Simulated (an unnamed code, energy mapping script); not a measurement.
# GdS: energy mapping under PBE+U (6 eV)

Aim: the exchange couplings of GdS from the energies of a few collinear orders, and the ordering temperature that they give.

Calculated with the unnamed code; PBE with U = 6 eV on Gd f, ortho-atomic projectors; plane waves, U on orthogonalised atomic orbitals unless named otherwise, collinear spin, no spin–orbit coupling.

**1. Set-up**

It takes space group Fm-3m (No. 225, cubic). Conventional cell: a = 5.591 Å, b = 5.591 Å, c = 5.591 Å, α = 90.00°, β = 90.00°, γ = 90.00°. Nearest to Gd lie 6 S at 2.80 Å. Nearest to S lie 6 Gd at 2.80 Å. Farther neighbours and most contacts between anions are not listed.

The cell comes from a database of computed structures, and need not be the one that the compound takes in experiment.

The U corrects the self-interaction that lets semilocal functionals spread d and f electrons too far. Its value here is typed, not computed.

**2. A first run with parallel moments**

One run in the crystal's own cell, under PBE with U = 5.7 eV on Gd f, ortho-atomic projectors, shows which elements keep a moment. Transition or f elements with 0.3 μB or more enter the spin model; moments induced on other atoms do not.

The input, input.yaml:

```yaml
crystal:
  lattice:
    - [0.0, 2.795598396, 2.795598396]
    - [2.795598396, 0.0, 2.795598396]
    - [2.795598396, 2.795598396, 0.0]
  atoms:
    - { symbol: Gd, position: [0.0, 0.0, 0.0], spin: 7.0 }
    - { symbol: S, position: [0.5, 0.5, 0.5] }
magnetization:
  spin_polarized: true
kpoints:
  mp_grid: { grid: [8, 8, 8] }
hamiltonian:
  xc: pbe
  hubbard:
    sites: [{ species: Gd, l: f, u_eff: 5.7 }]
    projectors: ortho-atomic
scf:
  occupations: { method: fermi_dirac, width: 0.05 }
output:
  eigenvalues: true
```

On the command line:

```console
dft run input.yaml --threads 4 --pin off --max-ram 8192MiB --backend cpu --events-out ev --progress --plain --runs-dir out
```

Numbers of over 12 decimals in the logs are rounded to 6 here.

The log of the run:

```text
Engine: dft, aarch64-unknown-linux-gnu
Pseudopotentials: kind: paw
Pseudopotential: Gd, paw, valence charge 18, recommended cutoff 420 eV (normal), Gd.paw
Pseudopotential: S, paw, valence charge 6, recommended cutoff 420 eV (normal), S.paw
Functional definition: PBE
  parameter kappa = 0.804
  parameter beta = 0.066725
  exchange = pbe_x(kappa = kappa, mu = beta*pi^2/3)
  correlation = pbe_c(beta = beta)
Crystal: 2 atoms, lattice volume = 43.697 Å³
Basis set: ecut = 420 eV, 869 PW (Γ)
Bands: 20, of which v1, the nominal top of the filled ones, is band 12 counted from 1 (11 counted from 0)
Symmetry: 48 space group operations
Space group: Fm-3m (ITA 225), of the structure as read, at distance tolerance 3.5e-5 Å
Magnetic group: BNS 225.116 (UNI 1618), of the structure as read, at distance tolerance 3.5e-5 Å
k-points: 29 of 512
Non-local potential: Gd, projectors of the file, l = 0: 3, l = 1: 2, l = 2: 2, l = 3: 3
Non-local potential: S, projectors of the file, l = 0: 2, l = 1: 2, l = 2: 2
PAW form: soft (Blöchl's): semilocal exchange-correlation on the pseudo side does not see the compensation charge
PAW one-centre angular grid: Gd, 590 points (default); XC on 64 Gauss nodes
PAW one-centre angular grid: S, 110 points (default); XC on 64 Gauss nodes
Initial density: superposition of atomic densities (chi_scale 0.1, normalization cell, long waves kept (reshape's long-wave potential 0.00 eV rms))
Starting moments: Σ|m| = 7 μB on 1 of 2 sites
Initial wavefunctions: pseudopotential atomic-orbital guess
Functional: x = pbe(κ = 0.804, μ = 0.219515), c = pbe(β = 0.066725)
iter 1 solved again at ethr=1.06e-3 eV; its pass at ethr=3.10e-3 eV (dr2=2.55e-1 eV) is discarded
SCF iter   1: F=—  HF=-10237.526902 eV  |F-HF|=—  |Δ(HF+E_count)|=         —  Δρ=2.97e-2 (↑2.48e-2 ↓2.97e-2)  dr2=2.56e-1  dr2_m=2.17e-1  M=6.962 μB ∫|m|=7.043 μB  β_m=0.30  ethr=1.06e-3  ⟨swp⟩=1.0  Hψ=7301  notcnv=0
Mixer restart at iter 1: flushing history
preconditioner: auto → Kerker (q_TF=auto, 2.469 Å⁻¹)  [metal: Δε(μ)=0.045 eV  Ē_g=13.744 eV  σ=0.050 eV  W_gap=0.21  n_scr=14 (ndim 8)  ℏωp=26.3 eV  f_vac=0.000  D(μ)=2.13/eV (n_scr^D=14)]
spin=Collinear: Kerker preconditioning applied to the charge; magnetization (m = ρ↑ − ρ↓) channel mixes plain (no charge-response kernel on spin).
SCF iter   2: F=—  HF=-10237.595987 eV  |F-HF|=—  |Δ(HF+E_count)|=   6.91e-2  Δρ=2.69e-2 (↑1.69e-2 ↓2.69e-2)  dr2=1.17e-1  dr2_m=1.46e-1  M=7.008 μB ∫|m|=7.085 μB  β_m=0.65  ethr=1.06e-3  ⟨swp⟩=1.7  Hψ=1359  notcnv=0
SCF iter   3: F=—  HF=-10238.095554 eV  |F-HF|=—  |Δ(HF+E_count)|=   5.00e-1  Δρ=6.35e-3 (↑5.33e-3 ↓6.35e-3)  dr2=2.94e-3  dr2_m=1.24e-2  M=7.168 μB ∫|m|=7.234 μB  β_m=0.67  ethr=4.86e-4  ⟨swp⟩=2.7  Hψ=2732  notcnv=0  defer=2
[...]
SCF iter   7: F=—  HF=-10238.102641 eV  |F-HF|=—  |Δ(HF+E_count)|=   6.71e-5  Δρ=6.15e-5 (↑5.58e-5 ↓6.15e-5)  dr2=1.87e-6  dr2_m=8.66e-7  M=7.239 μB ∫|m|=7.308 μB  β_m=0.96  ethr=1.56e-7  ⟨swp⟩=2.0  Hψ=1934  notcnv=0  defer=5
SCF iter   8: F=—  HF=-10238.102647 eV  |F-HF|=—  |Δ(HF+E_count)|=   5.78e-6  Δρ=2.60e-5 (↑1.09e-5 ↓2.60e-5)  dr2=1.68e-7  dr2_m=1.15e-7  M=7.240 μB ∫|m|=7.310 μB  β_m=0.98  ethr=7.78e-9  ⟨swp⟩=2.0  Hψ=1875  notcnv=0  defer=5
SCF iter   9: F=—  HF=-10238.102647 eV  |F-HF|=—  |Δ(HF+E_count)|=   4.55e-7  Δρ=9.38e-6 (↑3.65e-6 ↓9.38e-6)  dr2=4.42e-8  dr2_m=1.22e-8  M=7.240 μB ∫|m|=7.310 μB  β_m=0.99  ethr=6.98e-10  ⟨swp⟩=2.4  Hψ=1859  notcnv=0  defer=5
SCF iter  10: F=-10238.102647 eV  HF=-10238.102647 eV  |F-HF|=1.59e-8  |Δ(HF+E_count)|=   6.75e-8  Δρ=6.16e-6 (↑9.70e-7 ↓6.16e-6)  dr2=1.64e-8  dr2_m=3.79e-9  M=7.240 μB ∫|m|=7.310 μB  ethr=1.84e-10  ⟨swp⟩=1.4  Hψ=3202  notcnv=0
SCF 1 converged in 10 iterations: F = -10238.102647 eV  dr2 = 1.64e-8
[...]
the search or the solves at the SCF's close seem to have found levels that the self-consistency loop had missed (the run counts 2). By its estimate they hold under 1e-12 electrons; where the run keeps them, the occupations were computed again with them
SCF converged after 10 iterations
Magnetization: 7.2404 μB (15.6202 up, 8.3798 down)
Absolute magnetization: 7.3105 μB (∫|ρ↑−ρ↓|, with the PAW one-centre terms)
Spin contamination: 0.0093 ħ² per cell (⟨S²⟩ above its minimum at these occupations)
Per-site moments (μB) at R_I (Å): [(7.056368, 1.15318433835), (-0.030981, 1.15318433835)]
Free energy (F): -10238.102647 eV
Harris-Foulkes:  -10238.102647 eV  (|F-HF|=1.59e-8)
Internal energy: -10238.094333 eV  (E = F + TS)
E sigma→0 (E₀):  -10238.098490 eV
Entropy (-TS):   -0.008314 eV (-4.157 meV/atom)
Fermi energy:    13.887304 eV
--- Per-component energies (eV) ---
  E_band       = -11.515154
  E_kinetic    = 515.976750
  E_local      = -2144.015650  (includes V_loc(G=0)·N_el)
  E_nonlocal   = 312.164401
  E_hartree    = 887.376671
  E_xc         = -333.936036
  E_vxc        = -345.119108  (∫ρ·V_xc dr)
  E_hubbard    = 0.136402  (on-site DFT+U / exact-exchange correction)
  E_vhub       = -19.772495  (the Hubbard potential's part of the band-sum identity)
  E_paw        = -7047.268370  (= ΣΔE_a)
  E_vpaw       = -105.494886  (= ΣTr[D̂ρ^β])
  E_aug_tail   = 0.000002  (compensation charges beyond the density's cutoff)
  E_ewald      = -2428.528503
  E_smearing   = -0.008314  (= −TS)
  E_closure    = -0.000000  (closes the sum)
  Σ components = -10238.102647   (vs F -10238.102647, Δ=0.00e0)
--- Band table (eV; the first three rows and the last of 58) ---
  k-point 0 ↑: bands = [... 8 lower, 5.0748, 5.1557, 5.1557, 5.1557, 10.7726, 10.7726, 10.7726, 13.4278, ... 4 higher]
  k-point 1 ↑: bands = [... 8 lower, 5.0816, 5.1456, 5.1456, 5.1561, 9.9090, 10.2653, 10.2653, 13.6404, ... 4 higher]
  k-point 2 ↑: bands = [... 8 lower, 5.0993, 5.1228, 5.1228, 5.1571, 8.4946, 9.4372, 9.4372, 14.0599, ... 4 higher]
  k-point 28 ↓: bands = [... 8 lower, 14.8102, 14.8102, 16.0281, 16.0403, 16.0403, 16.1216, 16.1472, 16.4370, ... 4 higher]
Occupation matrices written to <dir>
```

Elapsed: 1.8 s, on 4 threads of Arm Neoverse V1, shared host; peak memory 0.39 GiB; 5.7 s of CPU time.

The column dr2 measures how far the density is from self-consistency, as an energy; F and HF (Harris–Foulkes) agree once it is small.

Spin moment in the sphere by atom:

| atom | spin moment in the sphere (μB) |
| --- | --- |
| Gd1 | 7.06 |
| S2 | -0.03 |

The run ends ferromagnetic; Gd carries the moments.

**3. A run to fix the orbital filling**

A corrected shell can settle in several orbital fillings. One parallel run, with an occupation width a fifth wider than the orders use, therefore is to supply the occupation matrices. All orders start from them.

input.yaml, the sections that differ from step 2:

```yaml
kpoints:
  mp_grid: { grid: [10, 10, 10] }
hamiltonian:
  xc: pbe
  hubbard:
    sites: [{ species: Gd, l: f, u_eff: 6.0 }]
    projectors: ortho-atomic
scf:
  occupations: { method: fermi_dirac, width: 0.06 }
# crystal, magnetization, output: as in step 2
```

The log of the run:

```text
[...]
Crystal: 2 atoms, lattice volume = 43.697 Å³
Basis set: ecut = 420 eV, 869 PW (Γ)
Bands: 20, of which v1, the nominal top of the filled ones, is band 12 counted from 1 (11 counted from 0)
Symmetry: 48 space group operations
[...]
k-points: 47 of 1000
[...]
Starting moments: Σ|m| = 7 μB on 1 of 2 sites
[...]
SCF iter   3: F=—  HF=-10238.100314 eV  |F-HF|=—  |Δ(HF+E_count)|=   5.30e-1  Δρ=5.86e-3 (↑5.43e-3 ↓5.86e-3)  dr2=2.67e-3  dr2_m=1.15e-2  M=7.167 μB ∫|m|=7.237 μB  β_m=0.66  ethr=4.91e-4  ⟨swp⟩=7.1  Hψ=16589  notcnv=0  defer=34
automatic band count: the SCF goes on with 24 bands, as 20 were too few: the levels above may hold too much charge
SCF iter   4: F=—  HF=-10238.087151 eV  |F-HF|=—  |Δ(HF+E_count)|=   1.32e-2  Δρ=3.87e-3 (↑3.76e-3 ↓3.87e-3)  dr2=4.83e-3  dr2_m=4.84e-3  M=7.198 μB ∫|m|=7.268 μB  β_m=0.66  ethr=1.11e-5  ⟨swp⟩=2.5  Hψ=5331  notcnv=0  defer=268
[...]
SCF iter   9: F=-10238.098462 eV  HF=-10238.098462 eV  |F-HF|=1.06e-8  |Δ(HF+E_count)|=   3.25e-7  Δρ=6.84e-6 (↑3.03e-6 ↓6.84e-6)  dr2=1.77e-8  dr2_m=7.83e-9  M=7.218 μB ∫|m|=7.293 μB  ethr=2.55e-10  ⟨swp⟩=5.5  Hψ=9867  notcnv=0
SCF 1 converged in 9 iterations: F = -10238.098462 eV  dr2 = 1.77e-8
[...]
SCF converged after 9 iterations
Magnetization: 7.2182 μB (15.6091 up, 8.3909 down)
Absolute magnetization: 7.2926 μB (∫|ρ↑−ρ↓|, with the PAW one-centre terms)
[...]
Per-site moments (μB) at R_I (Å): [(7.050719, 1.15318433835), (-0.033800, 1.15318433835)]
Free energy (F): -10238.098462 eV
[...]
Internal energy: -10238.087481 eV  (E = F + TS)
E sigma→0 (E₀):  -10238.092972 eV
Entropy (-TS):   -0.010981 eV (-5.490 meV/atom)
Fermi energy:    13.962512 eV
[...]
--- Band table (eV; the first three rows and the last of 94) ---
  k-point 0 ↑: bands = [... 8 lower, 4.9131, 4.9934, 4.9934, 4.9934, 10.7733, 10.7733, 10.7733, 13.4330, ... 8 higher]
  k-point 1 ↑: bands = [... 8 lower, 4.9176, 4.9868, 4.9868, 4.9937, 10.1745, 10.4238, 10.4238, 13.5881, ... 8 higher]
  k-point 2 ↑: bands = [... 8 lower, 4.9296, 4.9702, 4.9702, 4.9944, 9.0542, 9.7593, 9.7593, 13.8602, ... 8 higher]
  k-point 46 ↓: bands = [... 8 lower, 14.0304, 15.5301, 16.1597, 16.1702, 16.1837, 16.2561, 16.2836, 16.4551, ... 8 higher]
Occupation matrices written to <dir>
```

Wall time 2.7 s (4 threads); peak memory 0.43 GiB; 8.5 s of CPU time.

Read from the output:

```yaml
final_state: ferromagnetic
electrons_in_the_corrected_shells: 7.032 e
largest_moment: 7.051 μB
```

**4. Run 1 (parallel; cell A, 4 atoms)**

Each cell gets its own parallel run on the same mesh, so that most of the mesh error cancels in the differences.

The input, input.yaml:

```yaml
crystal:
  lattice:
    - [0.0, -2.795598396, -2.795598396]
    - [-2.795598396, 0.0, -2.795598396]
    - [2.795598396, 2.795598396, -5.591196792]
  atoms:
    - { symbol: Gd, position: [0.5, 0.5, 0.5], spin: 7.0 }
    - { symbol: Gd, position: [0.0, 0.0, 0.0], spin: 7.0 }
    - { symbol: S, position: [0.75, 0.75, 0.75] }
    - { symbol: S, position: [0.25, 0.25, 0.25] }
magnetization:
  spin_polarized: true
kpoints:
  mp_grid: { grid: [9, 9, 9] }
hamiltonian:
  xc: pbe
  hubbard:
    sites:
      - { species: Gd, l: f, u_eff: 6.0 }
      - { site: 0, l: f, u_eff: 6.0, starting_ns: [{ spin: up, occupation_matrix: gd1_major }, { spin: down, occupation_matrix: gd1_minor }] }
      - { site: 1, l: f, u_eff: 6.0, starting_ns: [{ spin: up, occupation_matrix: gd1_major }, { spin: down, occupation_matrix: gd1_minor }] }
    projectors: ortho-atomic
    occupation_matrices:
      gd1_major:
        matrix:
          - [0.999, 0.0, 0.0, 0.0, 0.0, 0.0, 0.0]
          - [0.0, 0.999, 0.0, 0.0, 0.0, 0.0, 0.0]
          - [0.0, 0.0, 0.999, 0.0, 0.0, 0.0, 0.0]
          - [0.0, 0.0, 0.0, 0.999, 0.0, 0.0, 0.0]
          - [0.0, 0.0, 0.0, 0.0, 0.999, 0.0, 0.0]
          - [0.0, 0.0, 0.0, 0.0, 0.0, 0.999, 0.0]
          - [0.0, 0.0, 0.0, 0.0, 0.0, 0.0, 0.999]
      gd1_minor:
        matrix:
          - [0.009, 0.0, 0.0, 0.0, 0.0, 0.0, 0.0]
          - [0.0, 0.005, 0.0, 0.0, 0.0, -0.002, 0.0]
          - [0.0, 0.0, 0.005, 0.0, 0.0, 0.0, 0.002]
          - [0.0, 0.0, 0.0, 0.003, 0.0, 0.0, 0.0]
          - [0.0, 0.0, 0.0, 0.0, 0.003, 0.0, 0.0]
          - [0.0, -0.002, 0.0, 0.0, 0.0, 0.007, 0.0]
          - [0.0, 0.0, 0.002, 0.0, 0.0, 0.0, 0.007]
scf:
  occupations: { method: fermi_dirac, width: 0.05 }
output:
  eigenvalues: true
  write_density: true
  write_potential: true
  elf: true
  volumetric_format: npy
```

The log of the run:

```text
Warning: crystal.symmetry: narrowed to the stabiliser of the occupation matrices — unitary ops 24 → 8; lowered by the specified shells (site 0, l: f), (site 1, l: f); largest admitted image defect 2.7e-15, smallest excluded 9.1e-4 — at a rounding scale rather than a splitting's, so precision (not physics) most likely lowered the group: (i) a fixed point transcribed at too few decimals — re-emit the block at full precision (to 7 decimals or more, rounded to nearest) from a symmetrised source (a converged report's `n_mat` / `n_mat_spinor`) (of a frozen-density pass: in the run whose state it reads); [rest of the remark cut]
[...]
Crystal: 4 atoms, lattice volume = 87.395 Å³
Basis set: ecut = 420 eV, 1731 PW (Γ)
Bands: 38, of which v1, the nominal top of the filled ones, is band 24 counted from 1 (23 counted from 0)
Symmetry: 8 space group operations
k-points: 205 of 729
[...]
Starting moments: Σ|m| = 14 μB on 2 of 4 sites
[...]
SCF iter   7: F=—  HF=-20476.199865 eV  |F-HF|=—  |Δ(HF+E_count)|=   4.32e-3  Δρ=1.75e-4 (↑1.75e-4 ↓1.11e-4)  dr2=3.13e-5  dr2_m=4.69e-6  M=14.385 μB ∫|m|=14.548 μB  β_m=0.30  ethr=5.30e-7  ⟨swp⟩=2.0  Hψ=27752  notcnv=0  defer=755
[...]
spin-set hold released at iteration 7 (site moments contracting): the magnetisation degrees of freedom join the quasi-Newton model from the next iteration; the mixer history was flushed
SCF iter   8: F=—  HF=-20476.201996 eV  |F-HF|=—  |Δ(HF+E_count)|=   2.13e-3  Δρ=1.55e-4 (↑1.55e-4 ↓1.35e-4)  dr2=3.89e-5  dr2_m=4.43e-6  M=14.385 μB ∫|m|=14.548 μB  β_m=0.65  ethr=6.53e-8  ⟨swp⟩=2.0  Hψ=24796  notcnv=0  defer=758
[...]
SCF iter  12: F=-20476.204285 eV  HF=-20476.204285 eV  |F-HF|=1.96e-8  |Δ(HF+E_count)|=   3.40e-7  Δρ=3.64e-6 (↑3.23e-6 ↓3.64e-6)  dr2=4.70e-8  dr2_m=2.51e-10  M=14.385 μB ∫|m|=14.546 μB  ethr=2.08e-10  ⟨swp⟩=4.9  Hψ=58566  notcnv=0
SCF 1 converged in 12 iterations: F = -20476.204285 eV  dr2 = 4.70e-8
[...]
SCF converged after 12 iterations
Magnetization: 14.3852 μB (31.1926 up, 16.8074 down)
Absolute magnetization: 14.5464 μB (∫|ρ↑−ρ↓|, with the PAW one-centre terms)
[...]
Per-site moments (μB) at R_I (Å): [(7.043378, 1.15318433835), (7.043378, 1.153184), (-0.037552, 1.153184), (-0.037552, 1.15318433835)]
Free energy (F): -20476.204285 eV
[...]
Internal energy: -20476.193432 eV  (E = F + TS)
E sigma→0 (E₀):  -20476.198858 eV
Entropy (-TS):   -0.010853 eV (-2.713 meV/atom)
Fermi energy:    13.937308 eV
[...]
--- Specified on-site occupations, and those of the state reported ---
  electrons in the specified blocks: 14.0640 specified, 14.0652 found
  site 1 (l=f) ↓: largest change of an orbital's occupation 0.0008; electrons 0.0390 specified, 0.0399 found; spectral distance 0.0011
[...]
site 0 (l=f) ↑: largest change of an orbital's occupation 0.0002; electrons 6.9930 specified, 6.9927 found; spectral distance 0.0004
[...]
--- Band table (eV; the first three rows and the last of 410) ---
  k-point 0 ↑: bands = [... 20 lower, 4.9952, 4.9954, 4.9982, 5.0404, 6.8827, 8.6182, 8.6182, 10.7746, ... 10 higher]
  k-point 1 ↑: bands = [... 20 lower, 4.9931, 4.9954, 4.9981, 5.0221, 6.9822, 8.6618, 8.6618, 10.5659, ... 10 higher]
  k-point 2 ↑: bands = [... 20 lower, 4.9872, 4.9872, 4.9957, 4.9979, 7.2615, 8.7907, 8.7907, 10.0623, ... 10 higher]
  k-point 204 ↓: bands = [... 20 lower, 16.1136, 16.1147, 16.1212, 16.1461, 16.1572, 16.1622, 16.2778, 16.2790, ... 10 higher]
Occupation matrices written to <dir>
```

Elapsed: 30 s, on 4 threads; peak memory 1.3 GiB.

Spin moment in the sphere by atom:

| atom | spin moment in the sphere (μB) |
| --- | --- |
| Gd1 | 7.04 |
| Gd2 | 7.04 |
| S3 | -0.04 |
| S4 | -0.04 |

The run ends ferromagnetic.

Spin density in the ac plane at fractional y = 0.000, with atoms of Gd within 0.2 Å of it.

Values in e/Å³, 24 rows by 14 columns, each cell a mean:
```
11  8  3  0  0  0  0  0  0  0  0  0  2  7
 4  4  1  0  0  0  0  0  0  0  0  0  1  2
 1  1  0  0  0  0  0  0  0  0  0  0  0  0
 0  0  0  0  0  0  0  0  0  0  0  0  0  0
 0  0  0  0  0  0  0  0  0  0  0  0  0  0
 0  0  0  0  0  0  0  0  0  0  0  0  0  0
 0  0  0  0  0  0  0  0  0  0  0  0  0  0
 0  0  0  0  0  0  0  0  0  0  0  0  0  0
 0  0  0  0  0  0  0  0  0  0  0  0  0  0
 0  0  0  0  0  0  0  0  0  0  0  0  0  0
 0  0  0  0  0  0  0  0  0  0  0  0  0  0
 0  0  0  0  0  0  0  0  0  0  0  0  0  0
 0  0  0  0  0  0  0  0  0  0  0  0  0  0
 0  0  0  0  0  0  0  0  0  0  0  0  0  0
 0  0  0  0  0  0  0  0  0  0  0  0  0  0
 0  0  0  0  0  0  0  0  0  0  0  0  0  0
 0  0  0  0  0  0  0  0  0  0  0  0  0  0
 0  0  0  0  0  0  0  0  0  0  0  0  0  0
 0  0  0  0  0  0  0  0  0  0  0  0  0  0
 0  0  0  0  0  0  0  0  0  0  0  0  0  0
 0  0  0  0  0  0  0  0  0  0  0  0  0  0
 2  1  0  0  0  0  0  0  0  0  0  0  1  2
 8  4  1  0  0  0  0  0  0  0  0  1  4  8
14  8  2  0  0  0  0  0  0  0  0  1  4 11
```
Columns run along a (4.0 Å), rows up along c (6.8 Å). Atoms in or near the plane, at fractional coordinates: Gd at (0.00, 0.00).

ELF in the ac plane at fractional y = 0.000, with atoms of Gd within 0.2 Å of it. It is the smooth field of the valence electrons, not physical close to the nuclei.

Ten even steps from '0' (0.08) to '9' (0.85), each cell a mean:
```
57983001002698
99972013210389
88741136652036
45310268886201
00001489999620
00002689999863
10002689999975
21002579999985
21001357888875
10000124566543
00000001233321
00000000001100
01122210000000
13455543100000
35678875310001
36899998631001
36899999742001
14799999851000
01589999740000
10158998620123
74114676301478
98510343103799
79840011004897
17972000004895
```
Columns run along a (4.0 Å), rows up along c (6.8 Å). Atoms in or near the plane, at fractional coordinates: Gd at (0.00, 0.00).

(Part 1 of 2 ends here.)

[Logs and program files are shortened in this print: banners, set-up blocks, solver, clock and traceback lines can be left out without a mark of their own.]

[Logs are printed without paths, hosts, clocks, repeated set-up lines and the standing remarks that a program may print on its own settings, such as how far it seeks lower states.]

[Hosts, paths, dates, database ids (printed as entryN), source tags and the programs' standing remarks are cut or masked in the printed files.]

[Where a cell is said to come from a database of computed structures, the database is the Materials Project.]
